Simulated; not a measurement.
## What other settings do to the phonons of CuI (Marshite, F-43m)

Which inputs matter for the phonons of CuI (Marshite, F-43m), and which break the run?

Program: an electronic-structure code. Level of theory: DFT LDA, scalar-relativistic, plane waves, PseudoDojo norm-conserving pseudopotentials. Results are calculated unless marked as measured.

The database entry behind the starting cell differs from later determinations by our own check (about 0.15 % long (mineral sample)), so it need not match the best structure at ambient conditions.

In doubt: a PseudoDojo file used here is known to give poor structures and forces, which bears on pressures, cells, forces and phonons.

## 1. Set-up

Symmetry: F-43m, No. 216, cubic system. The conventional cell has a = 5.853 Å, b = 5.853 Å, c = 5.853 Å, α = 90.00°, β = 90.00°, γ = 90.00°. Nearest to Cu lie 4 I at 2.53 Å. I has 4 Cu at 2.53 Å nearest. Farther neighbours and most contacts between anions are not listed.

## 2. Zone-centre response

The cell comes from relaxations at this level that are not shown. The zone centre comes first: it holds the modes that light can see, as far as symmetry allows. The response to a homogeneous field gives the Born charges and the dielectric tensor, and its change with displacement the Raman tensors.

Input file input.yaml:

```yaml
crystal:
  lattice:
    - [0.0, 2.9262517016, 2.9262517016]
    - [2.9262517016, 0.0, 2.9262517016]
    - [2.9262517016, 2.9262517016, 0.0]
  atoms:
    - { symbol: Cu, position: [0.25, 0.25, 0.25] }
    - { symbol: I, position: [0.0, 0.0, 0.0] }
kpoints:
  mp_grid: { grid: [12, 12, 12] }
hamiltonian:
  xc: lda
  pseudopotentials: { kind: nc, accuracy: standard }
scf:
  occupations: { method: fixed }
output:
  eigenvalues: true
phonons:
  method: dfpt
  dielectric: true
  rigid_motions: translations
  raman: true
```

Run with:

```console
$ dft run input.yaml --threads 4 --pin off --max-ram 10240MiB --backend cpu --events-out ev --progress --plain --runs-dir out
```

What it wrote:

```text
Engine: dft, aarch64-unknown-linux-gnu
Pseudopotentials: kind: nc
Pseudopotential: Cu, nc, valence charge 19, recommended cutoff 1251.723767 eV (normal), Cu.nc.paw (PseudoDojo's, or run here from an input of PseudoDojo's; its table is named by hamiltonian.pseudopotentials.accuracy)
Pseudopotential: I, nc, valence charge 7, recommended cutoff 952.398519 eV (normal), I.nc.paw (PseudoDojo's, or run here from an input of PseudoDojo's; its table is named by hamiltonian.pseudopotentials.accuracy)
Functional definition: SPW92
  exchange = slater_x
  correlation = pw_c
Crystal: 2 atoms, lattice volume = 50.115 Å³
Basis set: ecut = 1251.723767 eV, 5029 PW (Γ), exchange–correlation on 96×96×96 points (8 copies of the dense FFT grid, shifted against one another)
Bands: 17, of which v1, the nominal top of the filled ones, is band 13 counted from 1 (12 counted from 0)
Symmetry: 24 space group operations
k-points: 280 of 1728 (irreducible under 4 space group operations, time reversal used)
Non-local potential: Cu, projectors of the file, l = 0: 2, l = 1: 2, l = 2: 2
Non-local potential: I, projectors of the file, l = 0: 2, l = 1: 2, l = 2: 2, l = 3: 2
Initial density: superposition of atomic densities (chi_scale 0.1, normalization cell, long waves kept (reshape's long-wave potential 0.00 eV rms))
Initial wavefunctions: pseudopotential atomic-orbital guess
Functional: x = slater, c = lda
SCF iter   1: F=—  HF=-5510.125833 eV  |F-HF|=—  |Δ(HF+E_count)|=         —  Δρ=3.62e-2  dr2=6.54e-1  ethr=3.10e-3  ⟨swp⟩=6.0  Hψ=22347  notcnv=0  defer=514
preconditioner: auto → none  [insulator: Δε(μ)=1.424 eV  Ē_g=9.799 eV  n_scr=14 (ndim 8)  ℏωp=22.3 eV  f_vac=0.031  ε∞_Penn≈6.2]
SCF iter   2: F=—  HF=-5510.032630 eV  |F-HF|=—  |Δ(HF+E_count)|=   9.32e-2  Δρ=3.77e-2  dr2=4.97e-1  ethr=2.51e-3  ⟨swp⟩=3.9  Hψ=11694  notcnv=0  defer=542
SCF iter   3: F=—  HF=-5509.935485 eV  |F-HF|=—  |Δ(HF+E_count)|=   9.71e-2  Δρ=9.92e-3  dr2=3.32e-2  ethr=1.91e-3  ⟨swp⟩=2.0  Hψ=8955  notcnv=0  defer=546
SCF iter   4: F=—  HF=-5509.926870 eV  |F-HF|=—  |Δ(HF+E_count)|=   8.62e-3  Δρ=2.64e-3  dr2=1.48e-3  ethr=1.28e-4  ⟨swp⟩=2.8  Hψ=7668  notcnv=0  defer=550
SCF iter   5: F=—  HF=-5509.926506 eV  |F-HF|=—  |Δ(HF+E_count)|=   3.63e-4  Δρ=3.79e-4  dr2=2.22e-5  ethr=5.70e-6  ⟨swp⟩=2.8  Hψ=7830  notcnv=0  defer=550
SCF iter   6: F=—  HF=-5509.926496 eV  |F-HF|=—  |Δ(HF+E_count)|=   1.07e-5  Δρ=5.86e-5  dr2=5.95e-7  ethr=8.55e-8  ⟨swp⟩=2.2  Hψ=7250  notcnv=0  defer=545
SCF iter   7: F=—  HF=-5509.926353 eV  |F-HF|=—  |Δ(HF+E_count)|=   1.42e-4  Δρ=6.38e-6  dr2=7.59e-9  ethr=2.29e-9  ⟨swp⟩=2.2  Hψ=6519  notcnv=0  defer=142
SCF iter   8: F=-5509.926353 eV  HF=-5509.926353 eV  |F-HF|=5.82e-11  |Δ(HF+E_count)|=   1.50e-9  Δρ=5.83e-7  dr2=8.52e-11  ethr=1.00e-12  ⟨swp⟩=8.4  Hψ=37777  notcnv=0
SCF 1 converged in 8 iterations: F = -5509.926353 eV  dr2 = 8.52e-11
NSCF: frozen V_eff on 1 k-points
DFPT response loops at Γ: preconditioner auto → none (the input reference at scf.mixing.eps_inf says where Resta's filter doesn't serve); β = 0.50; Broyden in place of MSR1
── the response to a field inside a basis, on 12×12×12 k-points: an SCF that follows is theirs, and a resumed run solves both again ──
Bands: 14, of which v1, the nominal top of the filled ones, is band 13 counted from 1 (12 counted from 0)
k-points: 182
Initial density: handed on by an earlier stage of this run
Initial wavefunctions: pseudopotential atomic-orbital guess (no wavefunctions were taken with the density)
Eigensolver: Dense (182 Hₖ)
SCF iter   1: F=—  HF=-5509.918113 eV  |F-HF|=—  |Δ(HF+E_count)|=         —  Δρ=1.08e-4  dr2=9.80e-7  ethr=1.00e-1
preconditioner: auto → none  [insulator: Δε(μ)=1.255 eV  Ē_g=7.371 eV  n_scr=14 (ndim 8)  ℏωp=22.3 eV  f_vac=0.062  ε∞_Penn≈10.1]
SCF iter   2: F=—  HF=-5509.918114 eV  |F-HF|=—  |Δ(HF+E_count)|=   9.58e-7  Δρ=5.34e-5  dr2=2.17e-7  ethr=3.77e-9
SCF iter   3: F=—  HF=-5509.918115 eV  |F-HF|=—  |Δ(HF+E_count)|=   3.53e-7  Δρ=6.62e-6  dr2=1.29e-8  ethr=8.36e-10
SCF iter   4: F=—  HF=-5509.918115 eV  |F-HF|=—  |Δ(HF+E_count)|=  2.55e-10  Δρ=4.70e-6  dr2=7.82e-9  ethr=4.96e-11
SCF iter   5: F=—  HF=-5509.918115 eV  |F-HF|=—  |Δ(HF+E_count)|=   1.32e-9  Δρ=1.96e-6  dr2=1.29e-9  ethr=3.01e-11
SCF iter   6: F=-5509.918115 eV  HF=-5509.918115 eV  |F-HF|=6.37e-11  |Δ(HF+E_count)|=  2.39e-10  Δρ=4.48e-7  dr2=7.16e-11  ethr=4.95e-12
SCF 1 converged in 6 iterations: F = -5509.918115 eV  dr2 = 7.16e-11
DFPT response loops at Γ: mixed as the last ones told, above
DFPT response loops at Γ: mixed as the last ones told, above
SCF converged after 8 iterations
Free energy (F): -5509.926353 eV
Harris-Foulkes:  -5509.926353 eV  (|F-HF|=5.82e-11)
Internal energy: -5509.926353 eV  (E = F + TS)
E sigma→0 (E₀):  -5509.926353 eV
Fermi energy:    7.941494 eV
--- Per-component energies (eV) ---
  E_band       = -506.014240
  E_kinetic    = 2460.598576
  E_local      = -6229.412395  (includes V_loc(G=0)·N_el)
  E_nonlocal   = -862.769420
  E_hartree    = 2433.435017
  E_xc         = -736.810028
  E_vxc        = -741.300409  (∫ρ·V_xc dr)
  E_ewald      = -2574.968103
  E_smearing   = -0.000000  (= −TS)
  E_closure    = 0.000000  (closes the sum)
  Σ components = -5509.926353   (vs F -5509.926353, Δ=0.00e0)
--- Band table (eV; the first three rows and the last of 280) ---
  k-point 0: bands = [... 9 lower, 5.5583, 7.9415, 7.9415, 7.9415, 9.1510, 12.6785, 12.6785, 12.6785]
  k-point 1: bands = [... 9 lower, 5.5542, 7.4875, 7.8703, 7.8703, 9.6019, 12.6116, 12.8007, 12.8007]
  k-point 2: bands = [... 9 lower, 5.5464, 6.8278, 7.6887, 7.6887, 10.1156, 12.7871, 13.0810, 13.0810]
  k-point 279: bands = [... 9 lower, 5.4855, 5.6577, 5.8735, 6.2860, 12.5131, 12.7665, 13.9829, 14.1860]
--- Phonons (Γ-DFPT): 2 representative perturbations + reference, on 280 of 1728 k-points (Σ response iterations 6) ---
  k mesh reduced under 4 symmetry operations, with k and −k counted as one. Each operation leaves every solved perturbation unchanged. A smaller set is not considered because the run solves the response to a homogeneous field
  ASR residual: 8.808e-4 → 0.000e0 eV/Å²; symmetrization residual: 8.810e-6 eV/Å²
  ASR residual per site (eV/Å²): 8.81e-4 3.00e-5
  Γ frequencies (cm⁻¹): 0.00 0.00 0.00 156.22 156.22 156.22
  ε∞ (high-frequency dielectric tensor):
        6.902192     0.000000    -0.000000
        0.000000     6.902192     0.000000
       -0.000000     0.000000     6.902192
  ε⁰ (static dielectric tensor: ions relaxed, cell fixed):
        7.772072     0.000000    -0.000000
        0.000000     7.772072     0.000000
       -0.000000     0.000000     7.772072
  ε⁰ − ε∞ (ionic part):
        0.869880     0.000000    -0.000000
        0.000000     0.869880     0.000000
       -0.000000     0.000000     0.869880
  softest optical mode at Γ: 156.22 cm⁻¹; the repairs (sum rule, projections) moved no ω² at Γ by more than (2.00 cm⁻¹)²
  Born effective charges Z* (e; rows j = field, columns β = displacement):
    site 0:
         0.95680    0.00000   -0.00000
         0.00000    0.95680    0.00000
        -0.00000    0.00000    0.95680
    site 1:
        -0.95680   -0.00000    0.00000
        -0.00000   -0.95680   -0.00000
         0.00000   -0.00000   -0.95680
  Z* charge neutrality: 5.548e-4 e pre-enforcement
  solved inside a basis spanned on kpoints, on 12×12×12 k-points transformed towards the longest dipole: ε∞ is read to err by 2.0e-2, Z* by 2.0e-2 e (field_mesh: kpoints solves on kpoints); Z* is corrected for what the basis lacks
  Raman tensors (in the event stream and the table raman_tensors.tsv): an entry may err by 7.7e-3 Å², one of the second-order susceptibility by 1.5e-2 pm/V (basis, points and sum rule); their sum over the sites missed zero by 1.482e-4 Å² ahead of its enforcement
  optical modes at Γ without the LO–TO term, one row a degenerate level:
      ω (cm⁻¹)  modes    IR ((D/Å)²/amu)  static Raman (Å⁴/amu)  depolarisation
        156.22      3             1.4964                55.1628           0.750
  optical modes at Γ + LO–TO along q̂ = [1.0000, 0.0000, 0.0000]:
      ω (cm⁻¹)  modes    IR ((D/Å)²/amu)  static Raman (Å⁴/amu)  depolarisation
        156.22      2             0.9976                36.7752           0.750
        165.77      1             0.4988                21.3312           0.750
  optical modes at Γ + LO–TO along q̂ = [0.0000, 1.0000, 0.0000]:
      ω (cm⁻¹)  modes    IR ((D/Å)²/amu)  static Raman (Å⁴/amu)  depolarisation
        156.22      2             0.9976                36.7752           0.750
        165.77      1             0.4988                21.3312           0.750
  optical modes at Γ + LO–TO along q̂ = [0.0000, 0.0000, 1.0000]:
      ω (cm⁻¹)  modes    IR ((D/Å)²/amu)  static Raman (Å⁴/amu)  depolarisation
        156.22      2             0.9976                36.7752           0.750
        165.77      1             0.4988                21.3312           0.750
```

It took 6 min on 4 threads of Arm Neoverse V2, shared host; peak memory 4.3 GiB.

This step gave:

```yaml
gap_on_the_k_mesh: 1.210 eV
volume_per_atom: 25.06 Å³
sum_rule_residual_before_enforcement: 8.81e-4 eV/Å²
miss_of_the_charge_sum_rule: 5.55e-4 e
estimated_error_of_the_dielectric_tensor: 0.01996
estimated_error_of_the_born_charges: 0.02023 e
point_group: -43m
highest_optical_mode_at_the_zone_centre_no_lo_to_term: 156.2 cm⁻¹
lowest_optical_zone_centre_mode: 156.2 cm⁻¹
mean_high_frequency_dielectric_constant: 6.902
largest_born_charge_third_of_the_trace: 0.9568 e
mean_static_dielectric_constant: 7.772
top_of_the_zone_centre_spectrum_with_the_field: 165.8 cm⁻¹
```

Without the LO-TO term. Patterns of degenerate modes are one choice out of their space. Modes at Γ, with each element's share of the kinetic energy:

```csv
mode,frequency (cm⁻¹),symmetry,Cu %,I %
1,0.0,acoustic,33,67
2,0.0,acoustic,33,67
3,0.0,acoustic,33,67
4,156.2,T2,67,33
5,156.2,T2,67,33
6,156.2,T2,67,33
```

Displacements in mode 5 (156.2 cm⁻¹), the largest set to 1:
```
Cu1  1.00  0.00  0.00
I2  -0.50  0.00  0.00
```

Before it was imposed, the acoustic sum rule was missed by 8.8e-4 eV/Å² and the charge sum rule by 5.5e-4 e. Small misses are needed for a sound result but don't prove that mesh and cutoff are converged. The lowest optical mode is real, 156 cm⁻¹.

## 3. The dispersion

Stability and thermal properties need the whole zone. Linear response on a 2×2×2 q mesh gives force constants as far as a supercell of that size would, and the tensors from the zone-centre run are typed in so that the long-range dipole term is interpolated apart.

input.yaml, the sections that differ from step 2:

```yaml
phonons:
  method: dfpt
  qmesh: [2, 2, 2]
  temperatures: { t_max: 1000, t_step: 50 }
  qpath:
    path:
      - [[0.0, 0.0, 0.0], [-0.5, -0.5, 0.0], [-0.375, -0.375, 0.25]]
      - [[-0.375, 0.0, 0.375], [0.0, 0.0, 0.0], [0.0, 0.0, 0.5], [-0.5, -0.25, 0.25], [-0.5, -0.5, 0.0]]
    npoints: 10
  non_analytic_term:
    high_frequency_dielectric_tensor: [[6.9022, 0.0, 0.0], [0.0, 6.9022, 0.0], [0.0, 0.0, 6.9022]]
    born_effective_charges:
      - { species: Cu, tensor: [[0.9568, 0.0, 0.0], [0.0, 0.9568, 0.0], [0.0, 0.0, 0.9568]] }
      - { species: I, tensor: [[-0.9568, 0.0, 0.0], [0.0, -0.9568, 0.0], [0.0, 0.0, -0.9568]] }
    source: "zone-centre run at this cell"
# crystal, kpoints, hamiltonian, scf, output: as in step 2
```

What it wrote:

```text
Warning: phonons: the dynamical matrix that this run interpolates holds no multipole term above the dipole-dipole one, and a site of this crystal is no centre of inversion, so its interpolated transverse optical and acoustic branches and sound speeds can stay off near Gamma, and the density of states and the thermodynamics with them. What a run solves at a wave vector of phonons.qpoints, Gamma apart, where the deck admits one, is free of this, and under fd what a larger phonons.supercell samples
[...]
Crystal: 2 atoms, lattice volume = 50.115 Å³
Basis set: ecut = 1251.723767 eV, 5029 PW (Γ), exchange–correlation on 96×96×96 points (8 copies of the dense FFT grid, shifted against one another)
Bands: 17, of which v1, the nominal top of the filled ones, is band 13 counted from 1 (12 counted from 0)
Symmetry: 24 space group operations
k-points: 72 of 1728 (time reversal used)
[...]
SCF iter   1: F=—  HF=-5510.125857 eV  |F-HF|=—  |Δ(HF+E_count)|=         —  Δρ=3.62e-2  dr2=6.54e-1  ethr=3.10e-3  ⟨swp⟩=6.0  Hψ=5748  notcnv=0  defer=126
[...]
SCF iter   9: F=-5509.926353 eV  HF=-5509.926353 eV  |F-HF|=7.28e-12  |Δ(HF+E_count)|=  1.46e-11  Δρ=9.52e-8  dr2=3.15e-12  ethr=1.00e-12  ⟨swp⟩=9.1  Hψ=8170  notcnv=0
SCF 1 converged in 9 iterations: F = -5509.926353 eV  dr2 = 3.15e-12
NSCF: frozen V_eff on 72 k-points
[...]
DFPT response loops at q = (0, 0, 0) (fractional): preconditioner auto → none (the input reference at scf.mixing.eps_inf says where Resta's filter doesn't serve); β = 0.50; Broyden in place of MSR1
[...]
SCF converged after 9 iterations
Free energy (F): -5509.926353 eV
[...]
Internal energy: -5509.926353 eV  (E = F + TS)
E sigma→0 (E₀):  -5509.926353 eV
Fermi energy:    7.941498 eV
[...]
--- Band table (eV; the first three rows and the last of 72) ---
  k-point 0: bands = [... 9 lower, 5.5584, 7.9415, 7.9415, 7.9415, 9.1510, 12.6785, 12.6785, 12.6785]
  k-point 1: bands = [... 9 lower, 5.5542, 7.4875, 7.8703, 7.8703, 9.6019, 12.6116, 12.8007, 12.8007]
  k-point 2: bands = [... 9 lower, 5.5464, 6.8278, 7.6887, 7.6887, 10.1156, 12.7871, 13.0810, 13.0810]
  k-point 71: bands = [... 9 lower, 5.4855, 5.6577, 5.8735, 6.2860, 12.5131, 12.7665, 13.9830, 14.1860]
--- Phonons (Γ-DFPT): 2 representative perturbations + reference (Σ response iterations 5) ---
  ASR residual: 1.498e-5 → 0.000e0 eV/Å²; symmetrization residual: 6.238e-6 eV/Å²
  ASR residual per site (eV/Å²): 1.50e-5 1.13e-5
  Γ frequencies (cm⁻¹): 0.00 0.00 0.00 156.22 156.22 156.22
--- Phonons (arbitrary-q DFPT): 3 irreducible q on the 2×2×2 mesh ---
  q = [0.0000, 0.0000, 0.0000] (star 1, of the zone-centre solve; hermiticity 3.28e-6, symmetrization 3.05e-14): -0.00 0.00 0.00 156.22 156.22 156.22
  q = [0.0000, 0.0000, -0.5000] (star 4, 2 solved perturbations on 476 of 1728 k-point pairs; hermiticity 2.00e-4, symmetrization 2.90e-5, the responses' own estimated error 1.8e-4 eV/Å²): 39.04 39.04 121.62 160.90 161.47 161.47
  q = [0.0000, -0.5000, -0.5000] (star 3, 4 solved perturbations in 886 linear systems a pass and spin channel, the states on 280 of 1728 k-point pairs; hermiticity 1.05e-6, symmetrization 1.38e-7, the responses' own estimated error 1.7e-4 eV/Å²): 54.41 54.41 142.22 143.90 166.37 166.37
  sum rule: each row above includes the acoustic sum rule's correction from the zone centre's row sums; it moved no ω² by more than (0.25 cm⁻¹)²
  mesh force constants: q→R imaginary residual 1.34e-17; ASR residual 1.498e-5 → 0.000e0 eV/Å²; symmetrization residual 3.553e-15 eV/Å²
  interpolated dispersion: 63 rows × 6 modes
  density of states and harmonic sums: on the 18×18×18 q-mesh, interpolated from the force constants of a 2×2×2 supercell (with the dipole–dipole term of supplied tensors)
  largest difference from the sums on the solved wave vectors: F 7.99e-2 eV, S 1.12e-4 and C_V 3.23e-5 eV/K
  zero-point energy: 0.042976 eV/cell   skipped modes (ω ≤ 0): 3   left out of the sums: 8.57e-5 of the cell's modes: C_V's classical limit lies that fraction below 3 k_B per atom; for a crystal, a wire or a layer, F and S can be off by more, and a phonons.interpolated_qmesh denser along its periods is the remedy for the sampling
```

It took 2.1 min on 4 threads; peak memory 3.4 GiB; 8.1 min of CPU time.

Numbers from this step:

```
sum-rule residual before enforcement                    : 1.50e-5 eV/Å²
lowest frequency on the path                            : 0 cm⁻¹
highest frequency on the path or at a solved wavevector : 172.5 cm⁻¹
mean frequency                                          : 115.5 cm⁻¹
Debye temperature (second moment)                       : 235 K
logarithmic mean frequency                              : 100.6 cm⁻¹
lowest mode on the q mesh (acoustic modes at Γ apart)   : 39.04 cm⁻¹
zero-point energy per atom                              : 21.49 meV
heat capacity at 300 K                                  : 24.20 J/(mol atoms K)
vibrational entropy at 300 K                            : 43.50 J/(mol atoms K)
```

Frequencies (cm⁻¹) solved at each irreducible wavevector; negative means imaginary. Frequencies by wavevector, by row:

| q in reciprocal lattice units | star | mode 1 | mode 2 | mode 3 | mode 4 | mode 5 | mode 6 |
| --- | --- | --- | --- | --- | --- | --- | --- |
| 0 0 0 | 1 | 0 | 0 | 0 | 156.2 | 156.2 | 156.2 |
| 0 0 -0.5 | 4 | 39 | 39 | 121.6 | 160.9 | 161.5 | 161.5 |
| 0 -0.5 -0.5 | 3 | 54.4 | 54.4 | 142.2 | 143.9 | 166.4 | 166.4 |

Symmetry leaves 3 wavevectors to solve. The lowest mode among them, the acoustic zeros apart, lies at q = (0, 0, -0.5) and is real, 39.0 cm⁻¹.

## 4. Test: finite displacements in the unit cell alone

The change under test: finite displacements in the unit cell alone. Against the base run the input also has no typed dielectric and Born tensors and a cap on SCF iterations.

input.yaml, the sections that differ from step 3:

```yaml
scf:
  occupations: { method: fixed }
  max_iter: 50
phonons:
  method: fd
# crystal, kpoints, hamiltonian, output: as in step 3
```

What it wrote:

```text
Error: invalid value for `phonons.supercell`: required by the finite-displacement method on a deck with neither qmesh nor qpoints — the diagonal repeat sets the real-space truncation of the force constants; set supercell: [n1, n2, n3], or qmesh: [n1, n2, n3] to solve the wavevectors of that mesh each in its own smallest supercell, or method: dfpt for the supercell-free response
```

Run time: 0.02 s. Hardware: 4 threads; peak memory 0.031 GiB.

The program refused the input before any cycle.

The program's message: “Error: invalid value for `phonons.supercell`: required by the finite-displacement method on a deck with neither qmesh nor qpoints — the diagonal repeat sets the real-space truncation of the force cons …”

The fault put into the input: finite displacements without a supercell.

(Continued in part 2 of 3.)

[Logs are printed without paths, hosts, clocks, repeated set-up lines and the standing remarks that a program may print on its own settings, such as how far it seeks lower states.]

[Hosts, paths, dates, database ids (printed as entryN), source tags and the programs' standing remarks are cut or masked in the printed files.]
